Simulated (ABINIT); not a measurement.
**Beyond one shot: GaP (P6_3mc)**

How far does self-consistency move the gap of GaP (P6_3mc)?

Calculated with ABINIT 10.8.3; LDA and many-body steps on it, plane waves.

Report form: the programs' logs are mostly left out.

## Step 1: Starting point

The structure is hexagonal, space group P6_3mc (No. 186). Conventional cell: a = 3.842 Å, b = 3.842 Å, c = 6.333 Å, α = 90.00°, β = 90.00°, γ = 120.00°. Ga has 4 P at 2.36 to 2.37 Å nearest. P has 4 Ga at 2.36 to 2.37 Å nearest. Farther neighbours are not listed.

The cell and positions are those that the Materials Project relaxed with its own functionals (PBE, PBE+U or r2SCAN), kept fixed. This is not the form that GaP usually takes at ambient conditions.

## Step 2: Empty states on the mesh, 3×3×2 mesh, 136 bands

This step: ABINIT 10.8.3; DFT, LDA, plane waves, norm-conserving pseudopotentials.

The sums over transitions need many empty states on a uniform mesh; this step solves for them.

run.abi

```
acell 3*1.0 Angstrom
rprim 
  3.841718884622 -0.000000000005 0.000000000000
  -1.920859442307 3.327026148284 0.000000000000
  0.000000000000 0.000000000000 6.332932730000
ntypat 2
znucl 31 15
natom 4
typat 1 1 2 2
xred 
  0.666666666667 0.333333333333 0.500054490000
  0.333333333333 0.666666666667 0.000054490000
  0.666666666667 0.333333333333 0.873945510000
  0.333333333333 0.666666666667 0.373945510000
pp_dirpath "pseudos"
pseudos "Ga.upf, P.upf"
ecut 45
ngkpt 3 3 2
nshiftk 1
shiftk 0 0 0
kptopt 1
chksymbreak 0
iscf -2
irdden 1
istwfk *1
nband 136
nbdbuf 12
tolwfr 1e-09
nstep 60
prtvol 0
indata_prefix "in"
outdata_prefix "out"
tmpdata_prefix "tmp"
```

The run is started by

```sh
$ OMP_NUM_THREADS=1 mpirun -n 4 abinit run.abi > log
```

Wall time 2.2 min (4 MPI ranks of Intel Xeon 6975P-C (Granite Rapids), shared host); peak memory 0.45 GiB; 8.8 min of CPU time.

Numbers from this step:

```yaml
gap: 1.189 eV
k_of_the_valence_top: 0, 0, 0
k_of_the_conduction_bottom: 0, 0, 0
least_direct_gap: 1.189 eV
k_points_computed: 6
lowest_point_of_the_top_converged_band_above_the_valence_top: 54.6630 eV
```

On this mesh the gap is 1.189 eV.

The density comes from a self-consistent run that is not shown.

## Step 3: Screening, 3×3×2 mesh, 124 bands, screening to 130.6 eV

The RPA dielectric matrix is built and inverted for each q.

This step: RPA screening on LDA, plane waves, norm-conserving pseudopotentials.

Changes to run.abi since step 2:

```diff
@@ -22,10 +22,11 @@
 chksymbreak 0
-iscf -2
-irdden 1
 istwfk *1
-nband 136
-nbdbuf 12
-tolwfr 1e-09
-nstep 60
-prtvol 0
+occopt 1
+irdwfk 1
+optdriver 3
+nband 124
+ecuteps 4.8
+inclvkb 2
+awtr 1
+symchi 1
 indata_prefix "in"
```

It took 73 s on 4 MPI ranks; peak memory 1.2 GiB; 4.8 min of CPU time.

This step gave:

* ε∞ with local fields, on this mesh, along the program's q direction: 21.62
* the same without local fields: 23.62
* plasma frequency: 29.76 eV
* plane waves in the screening matrix: 287

Local fields lower ε∞ by 8 %. On a Γ-centred mesh this coarse the value itself is usually too large, while a short band sum pulls it down.

## Step 4: G0W0

The self-energy is evaluated for the states that the input lists, and the levels follow from it, in one-shot runs by the linearised quasiparticle equation.

This step: G0W0 on LDA, plane waves, norm-conserving pseudopotentials.

Changes to run.abi since step 3:

```diff
@@ -25,8 +25,15 @@
 irdwfk 1
-optdriver 3
+optdriver 4
 nband 124
+gwcalctyp 0
+ecutsigx 45
+symsigma 1
+nkptgw 1
+kptgw 
+  0.0000000000 0.0000000000 0.0000000000
+bdgw 
+  25 28
 ecuteps 4.8
-inclvkb 2
-awtr 1
-symchi 1
+irdscr 1
+ppmodel 1
 indata_prefix "in"
```

The job ended after 8.8 s (4 MPI ranks; peak memory 0.93 GiB).

This step gave:

```yaml
g0w0_gap_on_the_points_computed: 2.196 eV
starting_gap_on_the_mesh: 1.189 eV
k_of_the_valence_top: 0, 0, 0
k_of_the_conduction_bottom: 0, 0, 0
z_at_the_valence_top: 0.782
z_at_the_conduction_bottom: 0.798
least_direct_g0w0_gap_on_the_computed_points: 2.196 eV
```

The gap on the mesh goes from 1.19 eV to 2.20 eV, a correction of +1.01 eV.

## Step 5: evGW0, cycle 1

This step: evGW0 on LDA, plane waves, norm-conserving pseudopotentials.

Changes to run.abi since step 4:

```diff
@@ -27,10 +27,20 @@
 nband 124
-gwcalctyp 0
+gwcalctyp 10
 ecutsigx 45
 symsigma 1
-nkptgw 1
+nkptgw 6
 kptgw 
   0.0000000000 0.0000000000 0.0000000000
+  0.3333333333 0.0000000000 0.0000000000
+  0.3333333333 0.3333333333 0.0000000000
+  0.0000000000 0.0000000000 0.5000000000
+  0.3333333333 0.0000000000 0.5000000000
+  0.3333333333 0.3333333333 0.5000000000
 bdgw 
-  25 28
+  21 40
+  21 40
+  21 40
+  21 40
+  21 40
+  21 40
 ecuteps 4.8
```

It took 3.4 min on 4 MPI ranks; peak memory 2.4 GiB.

Numbers from this step:

```yaml
quasiparticle_gap_on_the_mesh: 2.461 eV
gap_of_the_density_functional_on_the_mesh: 1.189 eV
k_of_the_valence_top: 0, 0, 0
k_of_the_conduction_bottom: 0, 0, 0
z_at_the_valence_top: 0.782
z_at_the_conduction_bottom: 0.798
least_direct_quasiparticle_gap_on_the_computed_points: 2.461 eV
```

Against G0W0 in ABINIT (3×3×2 mesh, 124 bands, screening to 130.6 eV, Godby-Needs plasmon pole), the gap moves by +0.265 eV. This first cycle still uses the starting levels; it takes the full correction, at all points of the mesh, and its linearised value is 2.196 eV.

## Step 6: evGW0, cycle 2

The corrected levels of the last cycle go back in.

Changes to run.abi since step 5:

```diff
@@ -48,2 +48,3 @@
 ppmodel 1
+irdqps 1
 indata_prefix "in"
```

Wall time 3.1 min (4 MPI ranks); peak memory 2.4 GiB; 12 min of CPU time.

This step gave:

```
quasiparticle gap on the mesh                         : 2.298 eV
gap of the density functional on the mesh             : 1.189 eV
k of the valence top                                  : 0, 0, 0
k of the conduction bottom                            : 0, 0, 0
least direct quasiparticle gap on the computed points : 2.298 eV
```

Against the cycle before, the gap moves by −0.163 eV.

## Step 7: evGW0, cycle 3

run.abi is that of step 6.

Wall time 3.2 min (4 MPI ranks); peak memory 2.4 GiB.

Numbers from this step:

* quasiparticle gap on the mesh: 2.320 eV
* gap of the density functional on the mesh: 1.189 eV
* k of the valence top: 0, 0, 0
* k of the conduction bottom: 0, 0, 0
* least direct quasiparticle gap on the computed points: 2.320 eV

Against the cycle before, the gap moves by +0.022 eV.

## Step 8: evGW0, cycle 4

run.abi is that of step 7.

The job ended after 3.1 min (4 MPI ranks; peak memory 2.4 GiB).

This step gave:

```yaml
quasiparticle_gap_on_the_mesh: 2.317 eV
gap_of_the_density_functional_on_the_mesh: 1.189 eV
k_of_the_valence_top: 0, 0, 0
k_of_the_conduction_bottom: 0, 0, 0
least_direct_quasiparticle_gap_on_the_computed_points: 2.317 eV
```

Against the cycle before, the gap moves by −0.003 eV.

## Step 9: Screening, 3×3×2 mesh, 124 bands, screening to 130.6 eV

This step: RPA screening on LDA, plane waves, norm-conserving pseudopotentials.

run.abi

```
acell 3*1.0 Angstrom
rprim 
  3.841718884622 -0.000000000005 0.000000000000
  -1.920859442307 3.327026148284 0.000000000000
  0.000000000000 0.000000000000 6.332932730000
ntypat 2
znucl 31 15
natom 4
typat 1 1 2 2
xred 
  0.666666666667 0.333333333333 0.500054490000
  0.333333333333 0.666666666667 0.000054490000
  0.666666666667 0.333333333333 0.873945510000
  0.333333333333 0.666666666667 0.373945510000
pp_dirpath "pseudos"
pseudos "Ga.upf, P.upf"
ecut 45
ngkpt 3 3 2
nshiftk 1
shiftk 0 0 0
kptopt 1
chksymbreak 0
istwfk *1
occopt 1
irdwfk 1
optdriver 3
nband 124
ecuteps 4.8
inclvkb 2
awtr 1
symchi 1
gwcalctyp 10
mbpt_sciss 0.996 eV
nqptdm 1
qptdm 
  0 0 0
indata_prefix "in"
outdata_prefix "out"
tmpdata_prefix "tmp"
```

Wall time 48 s (4 MPI ranks); peak memory 1.1 GiB; 3.2 min of CPU time.

Numbers from this step:

```
ε∞ with local fields, on this mesh, along the program's q direction : 16.50
the same without local fields                                       : 17.83
plasma frequency                                                    : 29.76 eV
plane waves in the screening matrix                                 : 287
```

This screening uses the functional's bands under a rigid shift, the mean opening of the cycle before.

## Step 10: Screening, 3×3×2 mesh, 124 bands, screening to 130.6 eV

This step: RPA screening on LDA from quasiparticle energies, plane waves, norm-conserving pseudopotentials.

Changes to run.abi since step 9:

```diff
@@ -31,7 +31,11 @@
 symchi 1
+irdqps 1
 gwcalctyp 10
-mbpt_sciss 0.996 eV
-nqptdm 1
+nqptdm 5
 qptdm 
-  0 0 0
+  0.3333333333 0.0000000000 0.0000000000
+  0.3333333333 0.3333333333 0.0000000000
+  0.0000000000 0.0000000000 0.5000000000
+  0.3333333333 0.0000000000 0.5000000000
+  0.3333333333 0.3333333333 0.5000000000
 indata_prefix "in"
```

mrgscr.stdin

```
2
merged
q0_SCR
out_SCR
1
```

The run is started by

```sh
$ OMP_NUM_THREADS=1 mpirun -n 4 abinit run.abi > log; mrgscr < mrgscr.stdin
```

Run time: 29 s. Hardware: 4 MPI ranks; peak memory 1 GiB; 1.9 min of CPU time.

This step gave:

| Property | Result |
| --- | --- |
| plasma frequency | 29.76 eV |
| plane waves in the screening matrix | 287 |

This screening reads the quasiparticle levels of the cycle before.

## Step 11: evGW, cycle 1

This step: evGW on LDA, plane waves, norm-conserving pseudopotentials.

Changes to run.abi since step 10:

```diff
@@ -25,12 +25,10 @@
 irdwfk 1
-optdriver 3
+optdriver 4
 nband 124
-ecuteps 4.8
-inclvkb 2
-awtr 1
-symchi 1
-irdqps 1
 gwcalctyp 10
-nqptdm 5
-qptdm 
+ecutsigx 45
+symsigma 1
+nkptgw 6
+kptgw 
+  0.0000000000 0.0000000000 0.0000000000
   0.3333333333 0.0000000000 0.0000000000
@@ -40,2 +38,13 @@
   0.3333333333 0.3333333333 0.5000000000
+bdgw 
+  21 40
+  21 40
+  21 40
+  21 40
+  21 40
+  21 40
+ecuteps 4.8
+irdscr 1
+ppmodel 1
+irdqps 1
 indata_prefix "in"
```

The run is started by

```sh
$ OMP_NUM_THREADS=1 mpirun -n 4 abinit run.abi > log
```

It took 3.1 min on 4 MPI ranks; peak memory 2.4 GiB.

Numbers from this step:

```yaml
quasiparticle_gap_on_the_mesh: 2.434 eV
gap_of_the_density_functional_on_the_mesh: 1.189 eV
k_of_the_valence_top: 0, 0, 0
k_of_the_conduction_bottom: 0, 0, 0
least_direct_quasiparticle_gap_on_the_computed_points: 2.434 eV
```

Against G0W0 in ABINIT (3×3×2 mesh, 124 bands, screening to 130.6 eV, Godby-Needs plasmon pole), the gap moves by +0.238 eV.

## Step 12: Screening, 3×3×2 mesh, 124 bands, screening to 130.6 eV

This step: RPA screening on LDA, plane waves, norm-conserving pseudopotentials.

run.abi

```
acell 3*1.0 Angstrom
rprim 
  3.841718884622 -0.000000000005 0.000000000000
  -1.920859442307 3.327026148284 0.000000000000
  0.000000000000 0.000000000000 6.332932730000
ntypat 2
znucl 31 15
natom 4
typat 1 1 2 2
xred 
  0.666666666667 0.333333333333 0.500054490000
  0.333333333333 0.666666666667 0.000054490000
  0.666666666667 0.333333333333 0.873945510000
  0.333333333333 0.666666666667 0.373945510000
pp_dirpath "pseudos"
pseudos "Ga.upf, P.upf"
ecut 45
ngkpt 3 3 2
nshiftk 1
shiftk 0 0 0
kptopt 1
chksymbreak 0
istwfk *1
occopt 1
irdwfk 1
optdriver 3
nband 124
ecuteps 4.8
inclvkb 2
awtr 1
symchi 1
gwcalctyp 10
mbpt_sciss 1.127 eV
nqptdm 1
qptdm 
  0 0 0
indata_prefix "in"
outdata_prefix "out"
tmpdata_prefix "tmp"
```

Run time: 47 s. Hardware: 4 MPI ranks; peak memory 1.1 GiB.

This step gave:

```
ε∞ with local fields, on this mesh, along the program's q direction : 16.03
the same without local fields                                       : 17.30
plasma frequency                                                    : 29.76 eV
plane waves in the screening matrix                                 : 287
```

This screening uses the functional's bands under a rigid shift, the mean opening of the cycle before.

## Step 13: Screening, 3×3×2 mesh, 124 bands, screening to 130.6 eV

This step: RPA screening on LDA from quasiparticle energies, plane waves, norm-conserving pseudopotentials.

Changes to run.abi since step 12:

```diff
@@ -31,7 +31,11 @@
 symchi 1
+irdqps 1
 gwcalctyp 10
-mbpt_sciss 1.127 eV
-nqptdm 1
+nqptdm 5
 qptdm 
-  0 0 0
+  0.3333333333 0.0000000000 0.0000000000
+  0.3333333333 0.3333333333 0.0000000000
+  0.0000000000 0.0000000000 0.5000000000
+  0.3333333333 0.0000000000 0.5000000000
+  0.3333333333 0.3333333333 0.5000000000
 indata_prefix "in"
```

mrgscr.stdin is that of step 10.

The run is started by

```sh
$ OMP_NUM_THREADS=1 mpirun -n 4 abinit run.abi > log; mrgscr < mrgscr.stdin
```

Elapsed: 28 s, on 4 MPI ranks; peak memory 1 GiB; 1.8 min of CPU time.

Numbers from this step:

```yaml
plasma_frequency: 29.76 eV
plane_waves_in_the_screening_matrix: 287
```

This screening reads the quasiparticle levels of the cycle before.

## Step 14: evGW, cycle 2

This step: evGW on LDA, plane waves, norm-conserving pseudopotentials.

Changes to run.abi since step 13:

```diff
@@ -25,12 +25,10 @@
 irdwfk 1
-optdriver 3
+optdriver 4
 nband 124
-ecuteps 4.8
-inclvkb 2
-awtr 1
-symchi 1
-irdqps 1
 gwcalctyp 10
-nqptdm 5
-qptdm 
+ecutsigx 45
+symsigma 1
+nkptgw 6
+kptgw 
+  0.0000000000 0.0000000000 0.0000000000
   0.3333333333 0.0000000000 0.0000000000
@@ -40,2 +38,13 @@
   0.3333333333 0.3333333333 0.5000000000
+bdgw 
+  21 40
+  21 40
+  21 40
+  21 40
+  21 40
+  21 40
+ecuteps 4.8
+irdscr 1
+ppmodel 1
+irdqps 1
 indata_prefix "in"
```

The run is started by

```sh
$ OMP_NUM_THREADS=1 mpirun -n 4 abinit run.abi > log
```

Run time: 3.1 min. Hardware: 4 MPI ranks; peak memory 2.4 GiB.

Numbers from this step:

```yaml
quasiparticle_gap_on_the_mesh: 2.441 eV
gap_of_the_density_functional_on_the_mesh: 1.189 eV
k_of_the_valence_top: 0, 0, 0
k_of_the_conduction_bottom: 0, 0, 0
least_direct_quasiparticle_gap_on_the_computed_points: 2.441 eV
```

Against the cycle before, the gap moves by +0.007 eV.

## Step 15: The runs together

Times are wall times on 4 MPI ranks of Intel Xeon 6975P-C (Granite Rapids), shared host, good to a factor of about two. A run's time includes the screening step that it read.

| run | mesh | bands | screening cutoff (eV) | DFT gap (eV) | gap on the mesh (eV) | direct (eV) | ε∞ used | time |
| --- | --- | --- | --- | --- | --- | --- | --- | --- |
| G0W0 | 3×3×2 | 124 | 130.6 | 1.189 | 2.196 | 2.196 | 21.62 | 81 s |
| evGW0, cycle 1 | 3×3×2 | 124 | 130.6 | 1.189 | 2.461 | 2.461 | 21.62 | 4.6 min |
| evGW0, cycle 2 | 3×3×2 | 124 | 130.6 | 1.189 | 2.298 | 2.298 | 21.62 | 4.3 min |
| evGW0, cycle 3 | 3×3×2 | 124 | 130.6 | 1.189 | 2.320 | 2.320 | 21.62 | 4.4 min |
| evGW0, cycle 4 | 3×3×2 | 124 | 130.6 | 1.189 | 2.317 | 2.317 | 21.62 | 4.3 min |
| evGW, cycle 1 | 3×3×2 | 124 | 130.6 | 1.189 | 2.434 | 2.434 | 16.50 | 4.4 min |
| evGW, cycle 2 | 3×3×2 | 124 | 130.6 | 1.189 | 2.441 | 2.441 | 16.03 | 4.4 min |

## Step 16: Summary of results

| Quantity | Value |
| --- | --- |
| G0W0 | 2.196 eV |
| evGW0, cycle 1 | 2.461 eV |
| evGW0, cycle 2 | 2.298 eV |
| evGW0, cycle 3 | 2.320 eV |
| evGW0, cycle 4 | 2.317 eV |
| evGW, cycle 1 | 2.434 eV |
| evGW, cycle 2 | 2.441 eV |
| known limits | not at the basis limit; no spin-orbit coupling; coarse k mesh |

In words: Only the bands that the input lists are updated; the others, empty or deep, keep the functional's energies or take a rigid shift. The evGW loop starts from the last levels of evGW0, so its cycles and time come on top of those. evGW0 ends at 2.32 eV, +0.12 eV from G0W0, after 4 cycles that took 13 min beside the first screening; the last moved the gap by 0.003 eV. evGW ends at 2.44 eV, +0.25 eV from G0W0, after 2 cycles that took 8.8 min beside the first screening; the last moved the gap by 0.007 eV. The first cycle of evGW0 takes the full correction, without the factor Z, so it overshoots the one-shot value. Bands and cutoff are finite, so the gap is not at the basis limit. The miss can reach some tenths of an eV and take either sign; the mesh is an error of its own. The 3×3×2 mesh is coarse for this cell, which bears on the long-range parts of exchange and screening. In the updated screening the q = 0 part is built from Kohn-Sham bands under a rigid shift, the other q from the quasiparticle levels. The many-body steps are scalar-relativistic: spin-orbit coupling is not in them.

[Paths, hosts, dates, memory and timing lines, banners, echoed tables and standing remarks are left out of the program output.]

[Logs are printed without paths, hosts, clocks, repeated set-up lines and the standing remarks that a program may print on its own settings, such as how far it seeks lower states.]

[Runs of the session that timed out or met a known fault of the program may be left out.]

[Hosts, paths, dates, database ids (printed as entryN), source tags and the programs' standing remarks are cut or masked in the printed files.]

[G0W0 gaps are taken among the corrected bands and points alone; a level outside them can change the order at an edge.]

[Where the unnamed code stands beside ABINIT at settings called matched, ABINIT's density can come from a denser mesh and the files from another edition; pairs whose starting gaps differed by over 0.03 eV were left out, so agreement reads better than it is.]
